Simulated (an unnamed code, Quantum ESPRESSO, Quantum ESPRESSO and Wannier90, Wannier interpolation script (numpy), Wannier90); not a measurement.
## TaRu: spin Hall conductivity from Wannier functions

Aim: the intrinsic spin Hall conductivity of TaRu and its change with filling.

Method: PBE, plane waves, spinors with spin–orbit coupling; Wannier interpolation, in Quantum ESPRESSO and Wannier90.

### Step 1. The structure

Symmetry: P4/mmm, No. 123, tetragonal system. Conventional cell: a = 3.053 Å, b = 3.053 Å, c = 3.389 Å, α = 90.00°, β = 90.00°, γ = 90.00°. Ta has 8 Ru at 2.74 Å and 4 Ta at 3.05 Å nearest. Nearest to Ru lie 8 Ta at 2.74 Å and 4 Ru at 3.05 Å. Farther neighbours are not listed.

As a file:

```cif
data_structure
_symmetry_space_group_name_H-M 'P 1'
_symmetry_Int_Tables_number 1
_cell_length_a 3.0530
_cell_length_b 3.0530
_cell_length_c 3.3890
_cell_angle_alpha 90.000
_cell_angle_beta 90.000
_cell_angle_gamma 90.000
_cell_volume 31.59
loop_
_atom_site_label
_atom_site_type_symbol
_atom_site_fract_x
_atom_site_fract_y
_atom_site_fract_z
_atom_site_occupancy
Ta1 Ta 0.50000 0.50000 0.50000 1
Ru2 Ru 0.00000 0.00000 0.00000 1
```

The cell is taken from the Crystallography Open Database. 

### Step 2. Self-consistent run

A spin Hall current needs spin–orbit coupling here, so the states are spinors from the start. The run fixes the density and the energy scale for the windows of the Wannier step.

Contents of scf.in:

```
&control
  calculation = 'scf', prefix = 'w', outdir = './tmp', pseudo_dir = './pseudo'
/
&system
  ibrav = 0, nat = 2, ntyp = 2
  ecutwfc = 71
  occupations = 'smearing', smearing = 'mv', degauss = 0.009996
  nbnd = 55
  noncolin = .true., lspinorb = .true.
/
&electrons
  conv_thr = 1e-09, mixing_beta = 0.4, mixing_mode = 'plain', electron_maxstep = 100
/
CELL_PARAMETERS angstrom
 3.05300000 0.00000000 0.00000000
 0.00000000 3.05300000 0.00000000
 0.00000000 0.00000000 3.38900000
ATOMIC_SPECIES
 Ta 1.0 Ta.upf
 Ru 1.0 Ru.upf
ATOMIC_POSITIONS crystal
 Ta 0.50000000 0.50000000 0.50000000
 Ru 0.00000000 0.00000000 0.00000000
K_POINTS automatic
 5 5 4 0 0 0
```

Run with:

```sh
> OMP_NUM_THREADS=1 mpirun -n 2 pw.x -nk 2 -in scf.in > scf.out
```

What it wrote:

```text
[excerpt: banner, timings and solver notes left out]
Program PWSCF v.7.5 starts
     bravais-lattice index     =            0
     lattice parameter (alat)  =       5.7693  a.u.
     unit-cell volume          =     213.1679 (a.u.)^3
     number of atoms/cell      =            2
     number of atomic types    =            2
     number of electrons       =        29.00
     number of Kohn-Sham states=           55
     kinetic-energy cutoff     =      71.0000  Ry
     charge density cutoff     =     284.0000  Ry
     scf convergence threshold =      1.0E-09
     mixing beta               =       0.4000
     number of iterations used =            8  plain     mixing
     Exchange-correlation= PBE
                           (   1   4   3   4   0   0   0)
     Non magnetic calculation with spin-orbit
     celldm(1)=   5.769334  celldm(2)=   0.000000  celldm(3)=   0.000000
     celldm(4)=   0.000000  celldm(5)=   0.000000  celldm(6)=   0.000000
     crystal axes: (cart. coord. in units of alat)
               a(1) = (   1.000000   0.000000   0.000000 )
               a(2) = (   0.000000   1.000000   0.000000 )
               a(3) = (   0.000000   0.000000   1.110056 )
     reciprocal axes: (cart. coord. in units 2 pi/alat)
               b(1) = (  1.000000  0.000000  0.000000 )
               b(2) = (  0.000000  1.000000  0.000000 )
               b(3) = (  0.000000  0.000000  0.900856 )
     PseudoPot. # 1 for Ta read from file:
     ./pseudo/Ta.upf
     Pseudo is Norm-conserving + core correction, Zval = 13.0
     Generated using ONCVPSP code by D. R. Hamann
     PseudoPot. # 2 for Ru read from file:
     ./pseudo/Ru.upf
     Pseudo is Norm-conserving + core correction, Zval = 16.0
     Generated using ONCVPSP code by D. R. Hamann
     atomic species   valence    mass     pseudopotential
     Ta               13.00     1.00000     Ta( 1.00)
     Ru               16.00     1.00000     Ru( 1.00)
     16 Sym. Ops., with inversion, found
   Cartesian axes
     site n.     atom                  positions (alat units)
         1        Ta     tau(   1) = (   0.5000000   0.5000000   0.5550278  )
         2        Ru     tau(   2) = (   0.0000000   0.0000000   0.0000000  )
     number of k points=    18  Marzari-Vanderbilt smearing, width (Ry)=  0.0100
                       cart. coord. in units 2pi/alat
        k(    1) = (   0.0000000   0.0000000   0.0000000), wk =   0.0100000
        k(    2) = (   0.0000000   0.0000000   0.2252139), wk =   0.0200000
[... cut ...]
   -20.3978 -20.3978 -19.6800 -19.6800 -11.2419 -11.2419 -11.0204 -11.0204
    15.5639  15.5639  15.9033  15.9033  17.0677  17.0677  17.3101  17.3101
    20.3156  20.3156  21.1406  21.1406  22.5940  22.5940  23.3098  23.3098
    23.7839  23.7839  25.1253  25.1253  26.0435  26.0435  27.0541  27.0541
    31.7879  31.7879  33.9640  33.9640  34.3932  34.3932  35.2677  35.2677
    35.8535  35.8535  38.5335  38.5335  43.9666  43.9666  44.5882
          k = 0.4000 0.4000 0.2252 (  2147 PWs)   bands (ev):
   -51.4301 -51.4301 -46.8248 -46.8248 -23.8396 -23.8396 -20.5801 -20.5801
   -20.4237 -20.4237 -19.7280 -19.7280 -11.2500 -11.2500 -11.0908 -11.0908
    16.4585  16.4585  16.7650  16.7650  17.3124  17.3124  17.6073  17.6073
    19.6287  19.6287  19.8275  19.8275  22.1362  22.1362  22.3636  22.3636
    24.2772  24.2772  25.5030  25.5030  27.2265  27.2265  29.7357  29.7357
    30.9226  30.9226  32.4354  32.4354  33.2434  33.2434  34.5506  34.5506
    35.8352  35.8352  37.2336  37.2336  43.3210  43.3210  43.4789
          k = 0.4000 0.4000-0.4504 (  2148 PWs)   bands (ev):
   -51.4287 -51.4287 -46.8222 -46.8222 -23.8434 -23.8434 -20.5241 -20.5241
   -20.4564 -20.4564 -19.7808 -19.7808 -11.2581 -11.2581 -11.1600 -11.1600
    17.3723  17.3723  17.5882  17.5882  18.0151  18.0151  18.6023  18.6023
    18.6585  18.6585  18.7811  18.7811  21.0656  21.0656  21.9801  21.9801
    24.9574  24.9574  25.5147  25.5147  28.6606  28.6606  29.8470  29.8470
    30.2627  30.2627  32.0149  32.0149  32.5303  32.5303  34.1464  34.1464
    35.3195  35.3195  36.1640  36.1640  44.9390  44.9433  44.9454
     the Fermi energy is    21.3589 ev
!    total energy              =    -332.66982792 Ry
     estimated scf accuracy    <          8.8E-10 Ry
     smearing contrib. (-TS)   =      -0.00003210 Ry
     internal energy E=F+TS    =    -332.66979582 Ry
     The total energy is F=E-TS. E is the sum of the following terms:
     one-electron contribution =     -57.92126247 Ry
     hartree contribution      =      46.78198291 Ry
     xc contribution           =     -63.86527964 Ry
     ewald contribution        =    -257.66523662 Ry
     convergence has been achieved in   9 iterations
     XML data file, charge density, pseudopotentials, collected wavefunctions
     Called by init_run:
     Called by electrons:
     Called by c_bands:
     Called by *egterg:
     Called by h_psi:
                                        0.00s GPU  (     318 calls)
     General routines
     Parallel routines
=------------------------------------------------------------------------------=
   JOB DONE.
=------------------------------------------------------------------------------=
=------------------------------------------------------------------------------=
   JOB DONE.
=------------------------------------------------------------------------------=
```

Elapsed: 30 s, on 2 MPI ranks of Arm Neoverse V1, shared host; 60 s of CPU time.

Numbers from this step:

| Item | Value |
| --- | --- |
| Fermi energy | 21.36 eV |

The run, held to time reversal, converged; its Fermi energy lies at 21.36 eV on this program's zero.

### Step 3. States along a path

A path that lies mostly off the mesh serves as the test of the interpolation.

Contents of bands.in:

```
&control
  calculation = 'bands', prefix = 'w', outdir = './tmp', pseudo_dir = './pseudo', verbosity = 'low'
/
&system
  ibrav = 0, nat = 2, ntyp = 2
  ecutwfc = 71
  occupations = 'smearing', smearing = 'mv', degauss = 0.009996
  nbnd = 55
  noncolin = .true., lspinorb = .true.
/
&electrons
  conv_thr = 1e-09, mixing_beta = 0.4, mixing_mode = 'plain', electron_maxstep = 100, diago_full_acc = .true.
/
CELL_PARAMETERS angstrom
 3.05300000 0.00000000 0.00000000
 0.00000000 3.05300000 0.00000000
 0.00000000 0.00000000 3.38900000
ATOMIC_SPECIES
 Ta 1.0 Ta.upf
 Ru 1.0 Ru.upf
ATOMIC_POSITIONS crystal
 Ta 0.50000000 0.50000000 0.50000000
 Ru 0.00000000 0.00000000 0.00000000
K_POINTS crystal_b
6
 0.00000000 0.00000000 0.00000000 10
 0.00000000 0.50000000 0.00000000 10
 0.50000000 0.50000000 0.00000000 10
 0.00000000 0.00000000 0.00000000 10
 0.00000000 0.00000000 0.50000000 10
 0.00000000 0.50000000 0.50000000 10
```

Run with:

```sh
> OMP_NUM_THREADS=1 mpirun -n 2 pw.x -nk 2 -in bands.in > bands.out
```

What it wrote:

```text
[excerpt: banner, timings and solver notes left out]
[banner, memory and clock lines left out]
     bravais-lattice index     =            0
     lattice parameter (alat)  =       5.7693  a.u.
     unit-cell volume          =     213.1679 (a.u.)^3
     number of atoms/cell      =            2
     number of atomic types    =            2
     number of electrons       =        29.00
     number of Kohn-Sham states=           55
     kinetic-energy cutoff     =      71.0000  Ry
     charge density cutoff     =     284.0000  Ry
     Exchange-correlation= PBE
[...]
-51.4381 -51.4381 -46.8402 -46.8402 -23.8216 -23.8216 -20.6365 -20.6365
   -20.3955 -20.3955 -19.5988 -19.5988 -11.2238 -11.2238 -10.8969 -10.8969
    15.3602  15.3602  15.6940  15.6940  17.9472  17.9472  18.0028  18.0028
    20.6446  20.6446  21.6298  21.6298  21.9892  21.9892  22.3063  22.3063
    22.5298  22.5298  25.5580  25.5580  25.8278  25.8278  26.2420  26.2420
    30.5079  30.5079  33.3424  33.3424  33.5970  33.5970  33.7523  33.7523
    37.7897  37.7897  40.1677  40.1677  42.5079  42.5079  43.3804
     XML data file, pseudopotentials, collected wavefunctions
                                        0.00s GPU  (    1291 calls)
                                        0.00s GPU  (    1291 calls)
```

The job ended after 71 s (2 MPI ranks).

### Step 4. States on the Wannier mesh

This interface needs every point of a uniform mesh, without symmetry, and many empty states for the outer window.

Contents of nscf.in:

```
&control
  calculation = 'nscf', prefix = 'w', outdir = './tmp', pseudo_dir = './pseudo', verbosity = 'low'
/
&system
  ibrav = 0, nat = 2, ntyp = 2
  ecutwfc = 71
  occupations = 'smearing', smearing = 'mv', degauss = 0.009996
  nbnd = 90
  noncolin = .true., lspinorb = .true.
  nosym = .true., noinv = .true.
/
&electrons
  conv_thr = 1e-09, mixing_beta = 0.4, mixing_mode = 'plain', electron_maxstep = 100, diago_full_acc = .true.
/
CELL_PARAMETERS angstrom
 3.05300000 0.00000000 0.00000000
 0.00000000 3.05300000 0.00000000
 0.00000000 0.00000000 3.38900000
ATOMIC_SPECIES
 Ta 1.0 Ta.upf
 Ru 1.0 Ru.upf
ATOMIC_POSITIONS crystal
 Ta 0.50000000 0.50000000 0.50000000
 Ru 0.00000000 0.00000000 0.00000000
K_POINTS crystal
100
 0.0000000000 0.0000000000 0.0000000000 0.01000000
 0.0000000000 0.0000000000 0.2500000000 0.01000000
 0.0000000000 0.0000000000 0.5000000000 0.01000000
 ... (the rest of the uniform mesh)
```

Run with:

```sh
> OMP_NUM_THREADS=1 mpirun -n 2 pw.x -nk 2 -in nscf.in > nscf.out
```

What it wrote:

```text
[excerpt: banner, timings and solver notes left out]
[banner, memory and clock lines left out]
     bravais-lattice index     =            0
     lattice parameter (alat)  =       5.7693  a.u.
     unit-cell volume          =     213.1679 (a.u.)^3
     number of atoms/cell      =            2
     number of atomic types    =            2
     number of electrons       =        29.00
     number of Kohn-Sham states=           90
     kinetic-energy cutoff     =      71.0000  Ry
     charge density cutoff     =     284.0000  Ry
[...]
Dense  grid:    17231 G-vectors     FFT dimensions: (  32,  32,  36)
     The potential is recalculated from file :
     ./tmp/w.save/charge-density
     Starting wfcs are   40 randomized atomic wfcs +   50 random wfcs
     Band Structure Calculation
     End of band structure calculation
     Number of k-points >= 100: set verbosity='high' to print the bands.
     the Fermi energy is    21.3589 ev
     (compare with:    21.3589 eV, computed in scf)
     XML data file, pseudopotentials, collected wavefunctions
                                        0.00s GPU  (    1899 calls)
                                        0.00s GPU  (    1899 calls)
```

It took 4.7 min on 2 MPI ranks; 9.4 min of CPU time.

### Step 5. The interface to Wannier90

Overlaps between neighbouring points give spreads and the position operator; the spin matrices serve the spin current.

Contents of pw2wan.in:

```
&inputpp
  outdir = './tmp', prefix = 'w', seedname = 'w'
  write_mmn = .true., write_amn = .true., write_spn = .true., spn_formatted = .true.
/
```

Run with:

```sh
> OMP_NUM_THREADS=1 mpirun -n 2 pw2wannier90.x -in pw2wan.in > pw2wannier90.out
```

What it wrote:

```text
[excerpt: banner, timings and solver notes left out]
[banner, memory and clock lines left out]
     Reading nscf_save data
     ./tmp/w.save/
     IMPORTANT: XC functional enforced from input :
     Exchange-correlation= PBE
                           (   1   4   3   4   0   0   0)
     Any further DFT definition will be discarded
     Please, verify this is what you really want
     Reading collected, re-writing distributed wavefunctions
      Spin CASE ( non-collinear )
  Wannier mode is: standalone
  -----------------
  *** Reading nnkp
  -----------------
[...]
0.500000    0.500000    0.555028  1  1  1    1.000000
[... cut ...]
  *** Compute  A projections
  Number of local k points =      100
  AMN calculated
  ---------------
  *** Compute  M
  ---------------
  Number of local k points =      100
  MMN calculated
  ------------------
  *** Compute  Spin
  ------------------
  Number of local k points =      100
  SPIN calculated
  *** Orbital terms are not computed
  *** SHC terms are not computed
  ----------------
  *** Write bands
  ----------------
  *** Plot info is not printed
  *** Parity info is not printed
  ------------
  *** Stop pp
  ------------
     Internal routines:
     Internal routines:
```

Run time: 56 s. Hardware: 2 MPI ranks.

### Step 6. Wannier90

Wannier90 first disentangles the subspace, then fixes the gauge.

Contents of w.win:

```
num_wann = 36
num_bands = 74
exclude_bands = 1-16
dis_win_max = 63.34
dis_froz_max = 24.36
dis_num_iter = 200
dis_conv_tol = 1e-7
dis_mix_ratio = 0.8
num_iter = 200
conv_tol = 1e-6
conv_window = 4
num_print_cycles = 50
guiding_centres = true
spinors = true
spn_formatted = true
write_u_matrices = true
begin projections
f=0.500000,0.500000,0.500000:s;p;d
f=0.000000,0.000000,0.000000:s;p;d
end projections
begin unit_cell_cart
ang
 3.05300000 0.00000000 0.00000000
 0.00000000 3.05300000 0.00000000
 0.00000000 0.00000000 3.38900000
end unit_cell_cart
begin atoms_frac
Ta 0.50000000 0.50000000 0.50000000
Ru 0.00000000 0.00000000 0.00000000
end atoms_frac
mp_grid = 5 5 4
begin kpoints
 0.0000000000 0.0000000000 0.0000000000
 0.0000000000 0.0000000000 0.2500000000
 0.0000000000 0.0000000000 0.5000000000
 ... (the rest of the uniform mesh)
end kpoints
```

Run with:

```sh
> OMP_NUM_THREADS=1 mpirun -n 2 wannier90.x w > wannier90.out
```

What it wrote:

```text
[excerpt: banners, tables of k-points and intermediate centres left out]
                                    SYSTEM
                                    ------
                              Lattice Vectors (Ang)
                    a_1     3.053000   0.000000   0.000000
                    a_2     0.000000   3.053000   0.000000
                    a_3     0.000000   0.000000   3.389000
                   Unit Cell Volume:      31.58822  (Ang^3)
                        Reciprocal-Space Vectors (Ang^-1)
                    b_1     2.058036   0.000000   0.000000
                    b_2     0.000000   2.058036   0.000000
                    b_3     0.000000   0.000000   1.853994
 *----------------------------------------------------------------------------*
 |   Site       Fractional Coordinate          Cartesian Coordinate (Ang)     |
 +----------------------------------------------------------------------------+
 | ta   1   0.50000   0.50000   0.50000   |    1.52650   1.52650   1.69450    |
 | ru   1   0.00000   0.00000   0.00000   |    0.00000   0.00000   0.00000    |
 *----------------------------------------------------------------------------*
                                ------------
                                K-POINT GRID
                                ------------
             Grid size =  5 x  5 x  4      Total points =  100
 *---------------------------------- MAIN ------------------------------------*
 |  Number of Wannier Functions               :                36             |
 |  Number of Objective Wannier Functions     :                36             |
 |  Number of input Bloch states              :                74             |
[... cut ...]
  WF centre and spread    4  (  1.526499,  1.526500,  0.779689 )     1.09718537
  WF centre and spread    5  (  2.361636,  1.525325,  1.694497 )     1.21621816
  WF centre and spread    6  (  0.691371,  1.527103,  1.694503 )     1.21622249
  WF centre and spread    7  (  1.525340,  0.691375,  1.694497 )     1.21622667
  WF centre and spread    8  (  1.527112,  2.361627,  1.694502 )     1.21621093
  WF centre and spread    9  (  1.526496,  1.526500,  0.779689 )     1.09719314
  WF centre and spread   10  (  1.526501,  1.526500,  2.609309 )     1.09720642
  WF centre and spread   11  (  1.526501,  1.526500,  1.694501 )     1.06596546
  WF centre and spread   12  (  1.526501,  1.526500,  1.694499 )     1.06597109
  WF centre and spread   13  (  1.526500,  1.526499,  1.694502 )     1.06597423
  WF centre and spread   14  (  1.526500,  1.526500,  1.694499 )     1.06597125
  WF centre and spread   15  (  0.691380,  1.527657,  1.694500 )     1.21623191
  WF centre and spread   16  (  2.361611,  1.525927,  1.694499 )     1.21623411
  WF centre and spread   17  (  1.526478,  1.526512,  1.694500 )     1.09593037
  WF centre and spread   18  (  1.526465,  1.526477,  1.694500 )     1.09593101
  WF centre and spread   19  (  0.000332,  0.744275, -0.000789 )     1.10095753
  WF centre and spread   20  (  0.744270,  0.001079, -0.000731 )     1.10095570
  WF centre and spread   21  (  0.000326,  0.000611,  0.792212 )     1.09859794
  WF centre and spread   22  (  0.000581,  0.000250,  0.792206 )     1.09859922
  WF centre and spread   23  ( -0.744321,  0.000194,  0.000340 )     1.10098926
  WF centre and spread   24  ( -0.744282, -0.000772,  0.000542 )     1.10095812
  WF centre and spread   25  ( -0.000061, -0.744282,  0.000531 )     1.10097719
  WF centre and spread   26  (  0.000934, -0.744325,  0.000245 )     1.10099738
  WF centre and spread   27  ( -0.000325, -0.000597, -0.792135 )     1.09856787
  WF centre and spread   28  ( -0.000571, -0.000266, -0.792141 )     1.09856620
  WF centre and spread   29  ( -0.000006, -0.000001,  0.000020 )     0.79786369
  WF centre and spread   30  ( -0.000006, -0.000001,  0.000140 )     0.79785315
  WF centre and spread   31  ( -0.000004, -0.000010,  0.000189 )     0.79786464
  WF centre and spread   32  (  0.000001,  0.000008,  0.000037 )     0.79787432
  WF centre and spread   33  (  0.744236, -0.000199, -0.000365 )     1.10094333
  WF centre and spread   34  ( -0.000913,  0.744234, -0.000293 )     1.10095079
  WF centre and spread   35  ( -0.000190,  0.000003, -0.000002 )     0.78711987
  WF centre and spread   36  ( -0.000012, -0.000211, -0.000002 )     0.78712235
  Sum of centres and spreads ( 27.476994, 27.476996, 30.501008 )    38.54205845
         Spreads (Ang^2)       Omega I      =    32.193288588
        ================       Omega D      =     0.002631573
                               Omega OD     =     6.346138285
    Final Spread (Ang^2)       Omega Total  =    38.542058446
 Writing checkpoint file w.chk... done
 *---------------------------------------------------------------------------*
 |                               PLOTTING                                    |
 *---------------------------------------------------------------------------*
 *===========================================================================*
 *===========================================================================*
 All done: wannier90 exiting
```

Numbers from this step:

| Item | Value |
| --- | --- |
| gauge-invariant spread | 32.19 Å² |
| diagonal spread | 0.002632 Å² |
| off-diagonal spread | 6.346 Å² |
| total spread | 38.54 Å² |

[end of part 1 of 2]

[Logs and program files are shortened in this print: banners, set-up blocks, solver, clock and traceback lines can be left out without a mark of their own.]

[Logs are printed without paths, hosts, clocks, repeated set-up lines and the standing remarks that a program may print on its own settings, such as how far it seeks lower states.]

[Hosts, paths, dates, database ids (printed as entryN), source tags and the programs' standing remarks are cut or masked in the printed files.]

[Where a cell is said to come from a database of computed structures, the database is the Materials Project.]

[Lattice constants of own cells that a recipe calls measured were typed without a cited source.]
